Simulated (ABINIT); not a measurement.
Two runs on GeS (Pnma).

```
Ge S
1.0
    10.48100    0.00000    0.00000
     0.00000    3.64600    0.00000
     0.00000    0.00000    4.29900
Ge S
4 4
Direct
  0.12210 0.25000 0.12770
  0.37790 0.75000 0.62770
  0.62210 0.25000 0.37230
  0.87790 0.75000 0.87230
  0.84950 0.25000 0.50230
  0.65050 0.75000 0.00230
  0.34950 0.25000 0.99770
  0.15050 0.75000 0.49770
```

The cell and positions come from the Crystallography Open Database and are kept as given unless a step says otherwise.

The first (ABINIT, G0W0 on PBE, norm-conserving files, 1×4×4 mesh, 164 bands, screening to 106.1 eV, Godby-Needs plasmon pole) moved the gap on the mesh from 1.13 eV to 1.67 eV.

Q: What gap does the second give (ABINIT, evGW0 on PBE, norm-conserving files, 1×4×4 mesh, 164 bands, screening to 106.1 eV, Godby-Needs plasmon pole, carried to self-consistency)?

1.74 eV, that is +0.07 eV from the first. Updating the levels in G widens the gap a little.

The 1×4×4 mesh is coarse for this cell, which bears on the long-range parts of exchange and screening.

The many-body steps are scalar-relativistic: spin-orbit coupling is not in them.

Wall times in the study that this comes from, which may hold more runs than are used here (ABINIT, PBE, GeS, 8 atoms, cutoff 56 Ha), on shared hosts:

| run | k-mesh | bands | screening cutoff | frequencies | hardware | runs | wall time |
| --- | --- | --- | --- | --- | --- | --- | --- |
| SCF | 2×6×6 | – | – | – | 16 MPI ranks of Arm Neoverse N1 | 1 | 8.7 min |
| states at fixed density | 1×4×4 | 180 | – | – | 9 MPI ranks of Arm Neoverse N1 | 1 | 7.1 min |
| screening | 1×4×4 | 164 | 3.9 Ha | plasmon pole | 16 MPI ranks of Arm Neoverse N1 | 1 | 7.4 min |
| G0W0 self-energy | 1×4×4 | 164 | 3.9 Ha | plasmon pole | 16 MPI ranks of Arm Neoverse N1 | 1 | 20 s |
| evGW0 self-energy, one cycle | 1×4×4 | 164 | 3.9 Ha | plasmon pole | 16 MPI ranks of Arm Neoverse N1 | 3 | 9.2 to 9.5 min each |

Each time is that of one step. Some steps read the files of earlier runs, which need not all be listed here.

[Paths, hosts, dates, memory and timing lines, banners, echoed tables and standing remarks are left out of the program output.]

[Logs are printed without paths, hosts, clocks, repeated set-up lines and the standing remarks that a program may print on its own settings, such as how far it seeks lower states.]

[Runs of the session that timed out or met a known fault of the program may be left out.]

[Hosts, paths, dates, database ids (printed as entryN), source tags and the programs' standing remarks are cut or masked in the printed files.]

[G0W0 gaps are taken among the corrected bands and points alone; a level outside them can change the order at an edge.]

[Where the unnamed code stands beside ABINIT at settings called matched, ABINIT's density can come from a denser mesh and the files from another edition; pairs whose starting gaps differed by over 0.03 eV were left out, so agreement reads better than it is.]
